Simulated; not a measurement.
# Charge state +1 of V_O in In2O3 (R-3c)

Aim: the structure, spin and electronic states of V_O in In2O3 (R-3c) with charge +1. The model is a cell of 80 host atoms with 1 O taken out.

Program: an electronic-structure code. Level of theory: plane-wave PAW DFT, r2SCAN and PBEsol; relaxation and single points of a defect supercell at fixed charge in a uniform background. Results are calculated unless marked as measured.

### 1. Starting point

The cell holds 79 atoms: 32 In and 47 O. Its edges and angles: a = 11.607 Å, b = 11.607 Å, c = 11.607 Å, α = 56.7°, β = 56.7°, γ = 56.7°. It derives from In2O3 (space group R-3c). Nearest the centre at fractional (0.523, 0.375, 0.727): In73 at 2.13 Å, In53 at 2.13 Å, In12 at 2.26 Å, In11 at 2.26 Å, O6 at 2.83 Å, O37 at 2.83 Å, O38 at 2.95 Å, O18 at 2.95 Å. The cell carries charge +1.

As a file:

```xyz
79
Lattice="5.5087 3.1804 9.7090 -5.5087 3.1804 9.7090 0.0000 -6.3609 9.7090" Properties=species:S:1:pos:R:3 pbc="T T T"
In    0.0000    0.0000    9.3634
In    0.0000    0.0000   12.4819
In    0.0000    0.0000    5.2001
In    0.0000    0.0000    2.0816
O    -1.9374   -0.1753    6.0681
O     0.8169    1.7655    6.0681
O     1.1205   -1.5902    6.0681
O     1.9374    0.1753    8.4954
O    -1.1205    1.5902    8.4954
O    -0.8169   -1.7655    8.4954
In    0.0000   -3.1804   14.2179
In    0.0000   -3.1804   17.3364
In    0.0000   -3.1804   10.0546
In    0.0000   -3.1804    6.9361
O    -1.9374   -3.3557   10.9226
O     0.8169   -1.4149   10.9226
O     1.1205   -4.7707   10.9226
O     1.9374   -3.0052   13.3499
O    -1.1205   -1.5902   13.3499
O    -0.8169   -4.9460   13.3499
In   -2.7543    1.5902   14.2179
In   -2.7543    1.5902   17.3364
In   -2.7543    1.5902   10.0546
In   -2.7543    1.5902    6.9361
O    -4.6918    1.4149   10.9226
O    -1.9374    3.3557   10.9226
O    -1.6338    0.0000   10.9226
O    -0.8169    1.7655   13.3499
O    -3.8749    3.1804   13.3499
O    -3.5713   -0.1753   13.3499
In   -2.7543   -1.5902   19.0724
In   -2.7543   -1.5902   22.1909
In   -2.7543   -1.5902   14.9091
In   -2.7543   -1.5902   11.7906
O    -4.6918   -1.7655   15.7771
O    -1.9374    0.1753   15.7771
O    -1.6338   -3.1804   15.7771
O    -0.8169   -1.4149   18.2044
O    -3.8749    0.0000   18.2044
O    -3.5713   -3.3557   18.2044
In    2.7543    1.5902   14.2179
In    2.7543    1.5902   17.3364
In    2.7543    1.5902   10.0546
In    2.7543    1.5902    6.9361
O     0.8169    1.4149   10.9226
O     3.5713    3.3557   10.9226
O     3.8749    0.0000   10.9226
O     4.6918    1.7655   13.3499
O     1.6338    3.1804   13.3499
O     1.9374   -0.1753   13.3499
In    2.7543   -1.5902   19.0724
In    2.7543   -1.5902   22.1909
In    2.7543   -1.5902   14.9091
In    2.7543   -1.5902   11.7906
O     3.5713    0.1753   15.7771
O     3.8749   -3.1804   15.7771
O     4.6918   -1.4149   18.2044
O     1.6338    0.0000   18.2044
O     1.9374   -3.3557   18.2044
In    0.0000    3.1804   19.0724
In    0.0000    3.1804   22.1909
In    0.0000    3.1804   14.9091
In    0.0000    3.1804   11.7906
O    -1.9374    3.0052   15.7771
O     0.8169    4.9460   15.7771
O     1.1205    1.5902   15.7771
O     1.9374    3.3557   18.2044
O    -1.1205    4.7707   18.2044
O    -0.8169    1.4149   18.2044
In    0.0000    0.0000   23.9269
In    0.0000    0.0000   27.0454
In    0.0000    0.0000   19.7636
In    0.0000    0.0000   16.6451
O    -1.9374   -0.1753   20.6316
O     0.8169    1.7655   20.6316
O     1.1205   -1.5902   20.6316
O     1.9374    0.1753   23.0589
O    -1.1205    1.5902   23.0589
O    -0.8169   -1.7655   23.0589
```

Known beforehand: the electronic dielectric constant, (5.22, 5.22, 4.98), and the static one, (12.14, 12.14, 15.15), computed on the host (DFPT, PBEsol, on the r2SCAN cell), and a cell off the functional's own equilibrium shifts the ionic part.

The cell's shortest repeat is 11.0 Å.

Spin is on, and the cell's moment is fixed at 1 μB.

### 2. Relaxation, r2SCAN

Each atom starts 0.05 Å or so off its site in a random direction: a symmetric start keeps its symmetry, and would miss off-centre moves and Jahn–Teller distortions. Forces are taken at one point at (¼, ¼, ¼). The cell holds 1 electron fewer than the neutral one, with a uniform background that keeps it neutral on the whole. The electron count is odd, so at least one spin is unpaired; this run locks the moment at 1 μB.

qp1_M1.relax/input.yaml reads:

```yaml
crystal:
  lattice:
    - [2.75434774, 1.59022343, 4.85449674]
    - [-2.75434774, 1.59022343, 4.85449674]
    - [0.0, -3.1804468, 4.85449676]
  atoms:
    - { symbol: In, position: [0.64293421, 0.64293421, 0.64293421] }
    - { symbol: In, position: [0.85706579, 0.85706579, 0.85706579] }
    - { symbol: In, position: [0.35706579, 0.35706579, 0.35706579] }
    - { symbol: In, position: [0.14293421, 0.14293421, 0.14293421] }
    - { symbol: O, position: [0.04658888, 0.75, 0.45341112] }
    - { symbol: O, position: [0.75, 0.45341112, 0.04658888] }
    - { symbol: O, position: [0.45341112, 0.04658888, 0.75] }
    - { symbol: O, position: [0.95341112, 0.25, 0.54658888] }
    - { symbol: O, position: [0.54658888, 0.95341112, 0.25] }
    - { symbol: O, position: [0.25, 0.54658888, 0.95341112] }
  supercell: [2, 2, 2]
  defects: [{ vacancy: 54 }]
total_charge: 1
basis:
  ecutwfc: 500
  xc_grid: 2
hamiltonian:
  xc: r2scan
  pseudopotentials: { kind: paw, paw: { folder: soft_1 } }
kpoints:
  mp_grid: { grid: [1, 1, 1], shift: [0.25, 0.25, 0.25] }
magnetization:
  spin_polarized: true
  initial_magnetization: 1
  spin_locking: { lock_magnetization: hard }
scf:
  occupations: { method: fixed }
  max_iter: 80
output:
  forces: true
  charged_corrections:
    epsilon: [5.22, 5.22, 4.98]
    static_epsilon: [12.14, 12.14, 15.15]
relax:
  f_tol: 0.02
  max_steps: 80
  random_displacement: { amplitude: 0.05, seed: 4425 }
checkpoint:
  write: "../qp1_M1.relax.run"
  compress: false
  write_wavefunctions: true
  write_every: 100000
```

Command:

```
$ dft run input.yaml --threads 8 --pin off --max-ram 15073MiB --backend cpu --events-out ev --progress --plain --runs-dir out
```

Numbers of over 12 decimals in the logs are rounded to 6 here.

The program printed:

```text
[... repeated set-up lines and file paths are left out, and long positions are rounded to six places ...]
Warning: This run holds its total moment fixed (magnetization.spin_locking.lock_magnetization: hard) and mixes its density by anderson or broyden (scf.mixing.algorithm, typed or taken by auto). [...]
Engine: dft, aarch64-unknown-linux-gnu
Pseudopotentials: kind: paw
Pseudopotential: In, paw, valence charge 13, recommended cutoff 500 eV (meta_gga), soft_1/In.paw
Pseudopotential: O, paw, valence charge 6, recommended cutoff 500 eV (meta_gga), soft_1/O.paw
Functional definition: r2SCAN
  parameter k0 = 0.174
  parameter k1 = 0.065
  parameter a1 = 4.9479
  exchange = r2scan_x(k0 = k0, k1 = k1, a1 = a1)
  correlation = r2scan_c
Crystal: 79 atoms, lattice volume = 1020.616 Å³
Basis set: ecut = 500 eV, 25859 PW (Γ), exchange–correlation on 180×180×180 points (8 copies of the dense FFT grid, shifted against one another)
Bands: 428, of which v1, the nominal top of the filled ones, is band 349 counted from 1 (348 counted from 0)
Symmetry: 1 space group operations
k-points: 1
Non-local potential: In, projectors of the file, l = 0: 2, l = 1: 2, l = 2: 2, l = 3: 1
Non-local potential: O, projectors of the file, l = 0: 2, l = 1: 2, l = 2: 1
PAW form: soft (Blöchl's): semilocal exchange-correlation on the pseudo side does not see the compensation charge
PAW frozen core: In, regenerated for the run's functional (the file was generated under x = pbe(κ = 0.804, μ = 0.219515), c = pbe(β = 0.066725))
PAW frozen core: O, regenerated for the run's functional (the file was generated under x = pbe(κ = 0.804, μ = 0.219515), c = pbe(β = 0.066725))
PAW one-centre angular grid: In, 590 points (default); XC on 160 Gauss nodes
PAW one-centre angular grid: O, 302 points (default); XC on 160 Gauss nodes
Initial density: superposition of atomic densities (chi_scale 0.1, normalization cell, long waves kept (reshape's long-wave potential 0.31 eV rms))
Starting moments: Σ|m| = 1 μB on 79 of 79 sites
Initial wavefunctions: pseudopotential atomic-orbital guess
Functional: x = r2scan, c = r2scan; τ floored in thin density (d = 2e-4 eV/Å³)
SCF iter   1: F=—  HF=-206338.226388 eV  |F-HF|=—  |Δ(HF+E_count)|=         —  Δρ=3.78e-2 (↑3.69e-2 ↓3.78e-2)  dr2=4.19e1  dr2_τ=9.04e-1  dr2_m=2.63e-2  M=1.000 μB ∫|m|=1.008 μB  β_m=1.20  ethr=3.10e-3  ⟨swp⟩=5.0  Hψ=2468  notcnv=0  defer=154
preconditioner: auto → Resta (q_TF=auto, 2.560 Å⁻¹)  ε∞=4.0  [insulator: Δε(μ)=1.168 eV  Ē_g=17.698 eV  n_scr=294 (ndim 8)  ℏωp=30.7 eV  f_vac=0.000  ε∞_Penn≈4.0]
spin=Collinear: Resta preconditioning applied to the charge; magnetization (m = ρ↑ − ρ↓) channel mixes plain (no charge-response kernel on spin).
SCF iter   2: F=—  HF=-206334.373604 eV  |F-HF|=—  |Δ(HF+E_count)|=    3.85e0  Δρ=2.62e-2 (↑2.62e-2 ↓2.61e-2)  dr2=1.99e1  dr2_τ=1.17e-1  dr2_m=9.59e-4  M=1.000 μB ∫|m|=1.084 μB  β_m=1.20  ethr=3.10e-3  ⟨swp⟩=3.0  Hψ=1630  notcnv=0  defer=153  κ⁻¹=1.0e0(r=1)
SCF iter   3: F=—  HF=-206331.905165 eV  |F-HF|=—  |Δ(HF+E_count)|=    2.47e0  Δρ=9.24e-3 (↑9.06e-3 ↓9.24e-3)  dr2=2.16e0  dr2_τ=3.06e-2  dr2_m=1.14e-3  M=1.000 μB ∫|m|=1.140 μB  β_m=1.20  ethr=2.85e-3  ⟨swp⟩=3.0  Hψ=1409  notcnv=0  defer=153  κ⁻¹=8.0e-2(r=2)
SCF iter   4: F=—  HF=-206331.674471 eV  |F-HF|=—  |Δ(HF+E_count)|=   2.31e-1  Δρ=4.28e-3 (↑4.27e-3 ↓4.28e-3)  dr2=3.96e-1  dr2_τ=8.75e-3  dr2_m=1.22e-4  M=1.000 μB ∫|m|=1.119 μB  β_m=1.20  ethr=3.10e-4  ⟨swp⟩=3.0  Hψ=1468  notcnv=0  defer=155  κ⁻¹=7.0e-3(r=3)
SCF iter   5: F=—  HF=-206331.765698 eV  |F-HF|=—  |Δ(HF+E_count)|=   9.12e-2  Δρ=1.28e-3 (↑1.28e-3 ↓1.19e-3)  dr2=5.07e-2  dr2_τ=5.56e-4  dr2_m=2.13e-4  M=1.000 μB ∫|m|=1.111 μB  β_m=1.20  ethr=5.68e-5  ⟨swp⟩=2.0  Hψ=993  notcnv=0  defer=155  κ⁻¹=5.0e-4(r=4)
SCF iter   6: F=—  HF=-206331.788864 eV  |F-HF|=—  |Δ(HF+E_count)|=   2.32e-2  Δρ=6.94e-4 (↑6.07e-4 ↓6.94e-4)  dr2=9.95e-3  dr2_τ=1.41e-4  dr2_m=1.64e-4  M=1.000 μB ∫|m|=1.119 μB  β_m=1.20  ethr=7.27e-6  ⟨swp⟩=3.0  Hψ=995  notcnv=0  defer=155  κ⁻¹=2.4e-4(r=5)
SCF iter   7: F=—  HF=-206331.790708 eV  |F-HF|=—  |Δ(HF+E_count)|=   1.84e-3  Δρ=2.87e-4 (↑2.87e-4 ↓2.81e-4)  dr2=2.27e-3  dr2_τ=3.41e-5  dr2_m=1.62e-5  M=1.000 μB ∫|m|=1.116 μB  β_m=1.20  ethr=1.43e-6  ⟨swp⟩=2.5  Hψ=1228  notcnv=0  defer=155  κ⁻¹=6.2e-5(r=6)
SCF iter   8: F=—  HF=-206331.790289 eV  |F-HF|=—  |Δ(HF+E_count)|=   4.20e-4  Δρ=1.16e-4 (↑1.16e-4 ↓1.09e-4)  dr2=4.54e-4  dr2_τ=6.83e-6  dr2_m=5.10e-6  M=1.000 μB ∫|m|=1.114 μB  β_m=1.20  ethr=3.25e-7  ⟨swp⟩=2.0  Hψ=1299  notcnv=0  defer=155  κ⁻¹=1.6e-5(r=7)
SCF iter   9: F=—  HF=-206331.790596 eV  |F-HF|=—  |Δ(HF+E_count)|=   3.08e-4  Δρ=4.58e-5 (↑4.45e-5 ↓4.58e-5)  dr2=5.07e-5  dr2_τ=1.39e-6  dr2_m=2.56e-7  M=1.000 μB ∫|m|=1.115 μB  β_m=1.20  ethr=6.52e-8  ⟨swp⟩=2.0  Hψ=1278  notcnv=0  defer=155  κ⁻¹=1.4e-6(r=8)
SCF iter  10: F=—  HF=-206331.790631 eV  |F-HF|=—  |Δ(HF+E_count)|=   3.50e-5  Δρ=2.66e-5 (↑2.66e-5 ↓2.65e-5)  dr2=1.56e-5  dr2_τ=4.30e-7  dr2_m=4.33e-8  M=1.000 μB ∫|m|=1.115 μB  β_m=1.20  ethr=1.43e-9  ⟨swp⟩=3.5  Hψ=2259  notcnv=0  κ⁻¹=5.5e-7(r=8)
SCF iter  11: F=-206331.790614 eV  HF=-206331.790612 eV  |F-HF|=2.52e-6  |Δ(HF+E_count)|=   1.93e-5  Δρ=8.52e-6 (↑8.52e-6 ↓8.34e-6)  dr2=1.97e-6  dr2_τ=3.61e-8  dr2_m=1.74e-8  M=1.000 μB ∫|m|=1.115 μB  ethr=1.43e-9  ⟨swp⟩=3.5  Hψ=2165  notcnv=0
SCF 1 converged in 11 iterations: F = -206331.790614 eV  dr2 = 1.97e-6
  greatest PAW one-centre occupation: 0.990 electrons in one spin orbital (limit 2), on the In atom at site 69 (counted from 0), in its partial waves of l = 2
relax step   1: F+E_penalty+E_count = -206331.79061432 eV  Δ(F+E_penalty+E_count) = +0.000e0 eV  max|allowed force component| = 1.610e0 eV/Å  Δτ_max = 0.0000 Å  (11 SCF iters, dr2 threshold 1.00e-5 eV, accepted)
[... the SCF cycles and remarks between the steps are left out from here to the last step ...]
relax step   2: F+E_penalty+E_count = -206333.20884775 eV  Δ(F+E_penalty+E_count) = -1.418e0 eV  max|allowed force component| = 6.463e-1 eV/Å  Δτ_max = 0.1974 Å  (10 SCF iters, dr2 threshold 1.00e-4 eV, accepted)
relax step   3: F+E_penalty+E_count = -206333.57895925 eV  Δ(F+E_penalty+E_count) = -3.701e-1 eV  max|allowed force component| = 7.972e-2 eV/Å  Δτ_max = 0.0855 Å  (8 SCF iters, dr2 threshold 2.61e-5 eV, accepted)
SCF iter   1: F=—  HF=-206333.576478 eV  |F-HF|=—  |Δ(HF+E_count)|=         —  Δρ=4.99e-4 (↑4.90e-4 ↓4.99e-4)  dr2=6.73e-3  dr2_τ=1.12e-2  dr2_m=9.19e-6  M=1.000 μB ∫|m|=1.085 μB  β_m=1.20  ethr=1.07e-5  ⟨swp⟩=5.0  Hψ=1929  notcnv=0  defer=155
SCF iter   2: F=—  HF=-206333.582898 eV  |F-HF|=—  |Δ(HF+E_count)|=   6.42e-3  Δρ=3.02e-4 (↑3.02e-4 ↓3.02e-4)  dr2=2.10e-3  dr2_τ=3.14e-5  dr2_m=3.74e-7  M=1.000 μB ∫|m|=1.084 μB  β_m=1.20  ethr=9.66e-7  ⟨swp⟩=2.0  Hψ=1633  notcnv=0  defer=155  κ⁻¹=1.0e0(r=1)
SCF iter   3: F=—  HF=-206333.582776 eV  |F-HF|=—  |Δ(HF+E_count)|=   1.21e-4  Δρ=1.64e-4 (↑1.64e-4 ↓1.64e-4)  dr2=6.04e-4  dr2_τ=1.17e-5  dr2_m=1.07e-7  M=1.000 μB ∫|m|=1.084 μB  β_m=1.20  ethr=3.01e-7  ⟨swp⟩=2.5  Hψ=1295  notcnv=0  defer=155  κ⁻¹=3.9e-2(r=2)
SCF iter   4: F=—  HF=-206333.582931 eV  |F-HF|=—  |Δ(HF+E_count)|=   1.55e-4  Δρ=5.38e-5 (↑5.38e-5 ↓5.37e-5)  dr2=1.08e-4  dr2_τ=1.54e-6  dr2_m=1.51e-8  M=1.000 μB ∫|m|=1.084 μB  β_m=1.20  ethr=8.67e-8  ⟨swp⟩=2.0  Hψ=1197  notcnv=0  defer=150  κ⁻¹=1.6e-3(r=3)
SCF iter   5: F=—  HF=-206333.582958 eV  |F-HF|=—  |Δ(HF+E_count)|=   2.71e-5  Δρ=2.84e-5 (↑2.83e-5 ↓2.84e-5)  dr2=3.76e-5  dr2_τ=3.61e-7  dr2_m=2.13e-8  M=1.000 μB ∫|m|=1.084 μB  β_m=1.20  ethr=1.55e-8  ⟨swp⟩=2.5  Hψ=1399  notcnv=0  defer=150  κ⁻¹=4.8e-4(r=4)
SCF iter   6: F=—  HF=-206333.584478 eV  |F-HF|=—  |Δ(HF+E_count)|=   1.52e-3  Δρ=9.10e-6 (↑8.80e-6 ↓9.10e-6)  dr2=4.23e-6  dr2_τ=2.96e-8  dr2_m=1.62e-8  M=1.000 μB ∫|m|=1.084 μB  β_m=1.20  ethr=5.39e-9  ⟨swp⟩=2.0  Hψ=986  notcnv=0  defer=150  κ⁻¹=1.3e-4(r=5)
SCF iter   7: F=—  HF=-206333.584478 eV  |F-HF|=—  |Δ(HF+E_count)|=   7.42e-8  Δρ=4.73e-6 (↑4.56e-6 ↓4.73e-6)  dr2=7.26e-7  dr2_τ=1.08e-8  dr2_m=4.51e-9  M=1.000 μB ∫|m|=1.084 μB  β_m=1.20  ethr=6.07e-10  ⟨swp⟩=2.5  Hψ=1366  notcnv=0  defer=150  κ⁻¹=1.9e-5(r=6)
SCF iter   8: F=—  HF=-206333.584479 eV  |F-HF|=—  |Δ(HF+E_count)|=   1.01e-6  Δρ=2.74e-6 (↑2.74e-6 ↓2.64e-6)  dr2=1.81e-7  dr2_τ=3.74e-9  dr2_m=2.98e-9  M=1.000 μB ∫|m|=1.084 μB  β_m=1.20  ethr=1.04e-10  ⟨swp⟩=2.0  Hψ=1270  notcnv=0  defer=150  κ⁻¹=7.7e-6(r=7)
SCF iter   9: F=-206333.584479 eV  HF=-206333.584479 eV  |F-HF|=2.12e-8  |Δ(HF+E_count)|=   3.52e-7  Δρ=1.10e-6 (↑1.09e-6 ↓1.10e-6)  dr2=3.81e-8  dr2_τ=5.04e-10  dr2_m=2.41e-10  M=1.000 μB ∫|m|=1.084 μB  ethr=1.43e-11  ⟨swp⟩=3.0  Hψ=2237  notcnv=0
SCF 4 converged in 9 iterations: F = -206333.584479 eV  dr2 = 3.81e-8
relax step   4: F+E_penalty+E_count = -206333.58447935 eV  Δ(F+E_penalty+E_count) = -5.520e-3 eV  max|allowed force component| = 1.110e-2 eV/Å  Δτ_max = 0.0092 Å  (9 SCF iters, accepted)
NSCF: frozen V_eff on 1 k-points
the band table was solved once a step of the walk had ended and its energy, with any forces and stress, was formed, with the checks that follow a solve (3344 applications of the Hamiltonian). They found nothing against the state; [...]
iter 1 solved again at ethr=5.52e-12 eV; its pass at ethr=3.10e-3 eV (dr2=3.85e-8 eV) is discarded
SCF iter   1: F=—  HF=-206333.584479 eV  |F-HF|=—  |Δ(HF+E_count)|=         —  Δρ=1.10e-6 (↑1.09e-6 ↓1.10e-6)  dr2=3.82e-8  dr2_τ=5.04e-10  dr2_m=2.40e-10  M=1.000 μB ∫|m|=1.084 μB  β_m=1.20  ethr=5.52e-12  ⟨swp⟩=1.0  Hψ=2380  notcnv=0
SCF iter   2: F=-206333.584479 eV  HF=-206333.584479 eV  |F-HF|=1.37e-8  |Δ(HF+E_count)|=   1.14e-8  Δρ=8.39e-7 (↑8.39e-7 ↓8.27e-7)  dr2=2.35e-8  dr2_τ=2.85e-10  dr2_m=1.31e-11  M=1.000 μB ∫|m|=1.084 μB  ethr=5.47e-12  ⟨swp⟩=2.5  Hψ=1562  notcnv=0
SCF 5 converged in 2 iterations: F = -206333.584479 eV  dr2 = 2.35e-8
NSCF: frozen V_eff on 1 k-points
the band table was solved once a step of the walk had ended and its energy, with any forces and stress, was formed, with the checks that follow a solve (2353 applications of the Hamiltonian). They found nothing against the state; [...]
SCF converged after 2 iterations
Stability not checked: this state was not tested for a lower state beside it, because the mixer in use, unlike msr1, does not test its closes by its own steps (another_mixer; see scf.mixing.algorithm and scf.lower_state_search)
Magnetization: 1.0000 μB (349.0000 up, 348.0000 down)
Absolute magnetization: 1.0787 μB (∫|ρ↑−ρ↓|, with the PAW one-centre terms)
Spin contamination: 0.0021 ħ² per cell (⟨S²⟩ above its minimum at these occupations)
Per-site moments (μB) at R_I (Å): [(0.00170372, 0.876198), (0.00182116, 0.876346), (0.00332115, 0.873628), [... 76 left out ...]
Free energy (F): -206333.584479 eV
Harris-Foulkes:  -206333.584479 eV  (|F-HF|=1.37e-8)
Internal energy: -206333.584479 eV  (E = F + TS)
E sigma→0 (E₀):  -206333.584479 eV
Fermi energy:    10.069929 (↑ 10.069929, ↓ 8.408310) eV
--- Per-component energies (eV) ---
  E_band       = -280.371623
  E_kinetic    = 15021.599352
  E_local      = -45581.092024  (includes V_loc(G=0)·N_el)
  E_nonlocal   = 13003.735501
  E_hartree    = 18017.727197
  E_xc         = -7484.275643
  E_vxc        = -7734.871399  (∫ρ·V_xc dr)
  E_paw        = -143445.735890  (= ΣΔE_a)
  E_vpaw       = -11524.257299  (= ΣTr[D̂ρ^β])
  E_aug_tail   = 0.009154  (compensation charges beyond the density's cutoff)
  E_vtau       = 499.049853  (kinetic-family band-sum trace: ∫τ·v_τ [+ j·A + Jᵃ·Aᵃ] dr)
  E_ewald      = -55894.948480
  E_core_change = 29.396354  (= ΣΔE_core)
  E_smearing   = -0.000000  (= −TS)
  E_closure    = -0.000000  (closes the sum)
  E_deformation_potential = 17.585188  (in the stress; not in F)
  Σ components = -206333.584479   (vs F -206333.584479, Δ=0.00e0)
--- Forces (eV/Å), atoms counted from 1 ---
  atom   1  In     0.00261520    -0.00304080     0.00069981
  atom   2  In    -0.00135088     0.00129192    -0.00255842
  [... 3 atoms left out ...]
  atom   6  O     -0.00331136     0.00689849    -0.00010372
  [... 4 atoms left out ...]
  atom  11  In     0.00064616     0.00001140    -0.00583865
  atom  12  In    -0.00019416    -0.00139213     0.00192929
  [... 5 atoms left out ...]
  atom  18  O     -0.00261238    -0.00011428     0.00317433
  [... 18 atoms left out ...]
  atom  37  O      0.00614558    -0.00118612     0.00449448
  atom  38  O      0.00080151    -0.00279463    -0.00387924
  [... 14 atoms left out ...]
  atom  53  In     0.00927618     0.00155061    -0.00337258
  [... 4 atoms left out ...]
  atom  58  O     -0.00415854     0.00022086    -0.00492868
  atom  59  O     -0.00358584    -0.00082052     0.00032301
  [... 13 atoms left out ...]
  atom  73  In    -0.00257065     0.01112337     0.00119107
  [... 6 atoms left out ...]
  max |Σ_I F_I| component: 1.08e-3 eV/Å
--- Charged-cell corrections in eV (Makov–Payne, q = +1.000 e, ε = [12.140, 12.140, 15.150]) ---
  F (periodic)     = -206333.584479  (uncorrected; the corrections below are reported, never added to it)
  E_corr1          = +0.158000  (monopole, q²α_M/2ε̄L, of the cell on which ε is isotropic)
  F Makov-Payne    = -206333.426480  (F + E_corr1; no measured alignment; for a localised charge, not one spread in a band: unchecked)
  no potential alignment in this run, which stands beside a crystal: run the host's input off dft write-host-input, and read the two finished runs by dft place-levels (neither reads a slab, a wire or a sheet, whose cell leaves a vacuum)
--- Band table (eV) ---
  k-point 0 ↑: bands = ["-10.0403", "-9.7817", "-9.7205", "-9.6889", [... 420 left out ...] "19.3921", "19.5896", "19.7768", "19.7893"]
  k-point 0 ↓: bands = ["-10.0247", "-9.7639", "-9.7066", "-9.6699", [... 420 left out ...] "19.4172", "19.6134", "19.7979", "19.8131"]
--- Relaxed structure (4 steps of the walk, 4 accepted, 0 SCFs on fresh bases) ---
  F+E_penalty+E_count = -206333.58447935 eV   max|allowed force component| = 1.110e-2 eV/Å
  atoms:
    - { symbol: In, position: [0.320043, 0.320139, 0.326519] }
    - { symbol: In, position: [0.429493, 0.427888, 0.428656] }
    [... 3 atoms left out ...]
    - { symbol: O, position: [0.378561, 0.230349, 0.013626] }
    [... 4 atoms left out ...]
    - { symbol: In, position: [0.309123, 0.316492, 0.828475] }
    - { symbol: In, position: [0.422028, 0.431182, 0.941308] }
    [... 5 atoms left out ...]
    - { symbol: O, position: [0.477817, 0.127997, 0.773469] }
    [... 18 atoms left out ...]
    - { symbol: O, position: [0.236890, 0.517297, 0.871852] }
    - { symbol: O, position: [0.477032, 0.619679, 0.772651] }
    [... 14 atoms left out ...]
    - { symbol: In, position: [0.687260, 0.163571, 0.675272] }
    [... 4 atoms left out ...]
    - { symbol: O, position: [0.769748, 0.474983, 0.625610] }
    - { symbol: O, position: [0.623444, 0.274095, 0.970217] }
    [... 13 atoms left out ...]
    - { symbol: In, position: [0.575210, 0.584045, 0.563245] }
    [... 6 atoms left out ...]
```

Elapsed: 3.7 min, on 8 threads of Arm Neoverse V2, shared host; peak memory 6.7 GiB.

Relaxation path:

```tsv
step	energy less that of the first step (eV)	largest force component (eV/Å)
1	0.0000	1.6098
2	-1.4182	0.6463
3	-1.7883	0.0797
4	-1.7939	0.0111
```

The atoms that moved most (Å, from the sites as typed, ahead of the random displacement, the mean shift of all atoms taken out):

```tsv
atom	dx	dy	dz	length
In53	0.125	0.009	-0.085	0.152
In73	-0.054	0.112	0.085	0.151
In11	-0.046	-0.092	-0.093	0.139
In12	-0.056	-0.085	0.093	0.138
O37	0.083	0.041	0.017	0.095
O6	-0.006	0.092	-0.017	0.094
O59	-0.019	0.047	-0.064	0.081
O19	0.050	0.007	0.063	0.081
```

The largest force component ends at 0.0111 eV/Å, within the tolerance of 0.02 eV/Å. The energy fell by 1.79 eV, counted from the randomly displaced start.

The atoms nearest to the centre after the run:

```tsv
atom	distance (Å)
In73	2.267
In53	2.287
In12	2.395
In11	2.405
O37	2.736
O6	2.746
O38	2.883
O18	2.904
```

[end of part 1 of 2]

[Logs are printed without paths, hosts, clocks, repeated set-up lines and the standing remarks that a program may print on its own settings, such as how far it seeks lower states.]

[Hosts, paths, dates, database ids (printed as entryN), source tags and the programs' standing remarks are cut or masked in the printed files.]

[A defect's name tells the site on which it was built; relaxed atoms can leave that site.]

[For some hosts the program warned that the k-mesh of the response run may be too coarse for force constants and the static dielectric constant; such warnings are not shown here.]
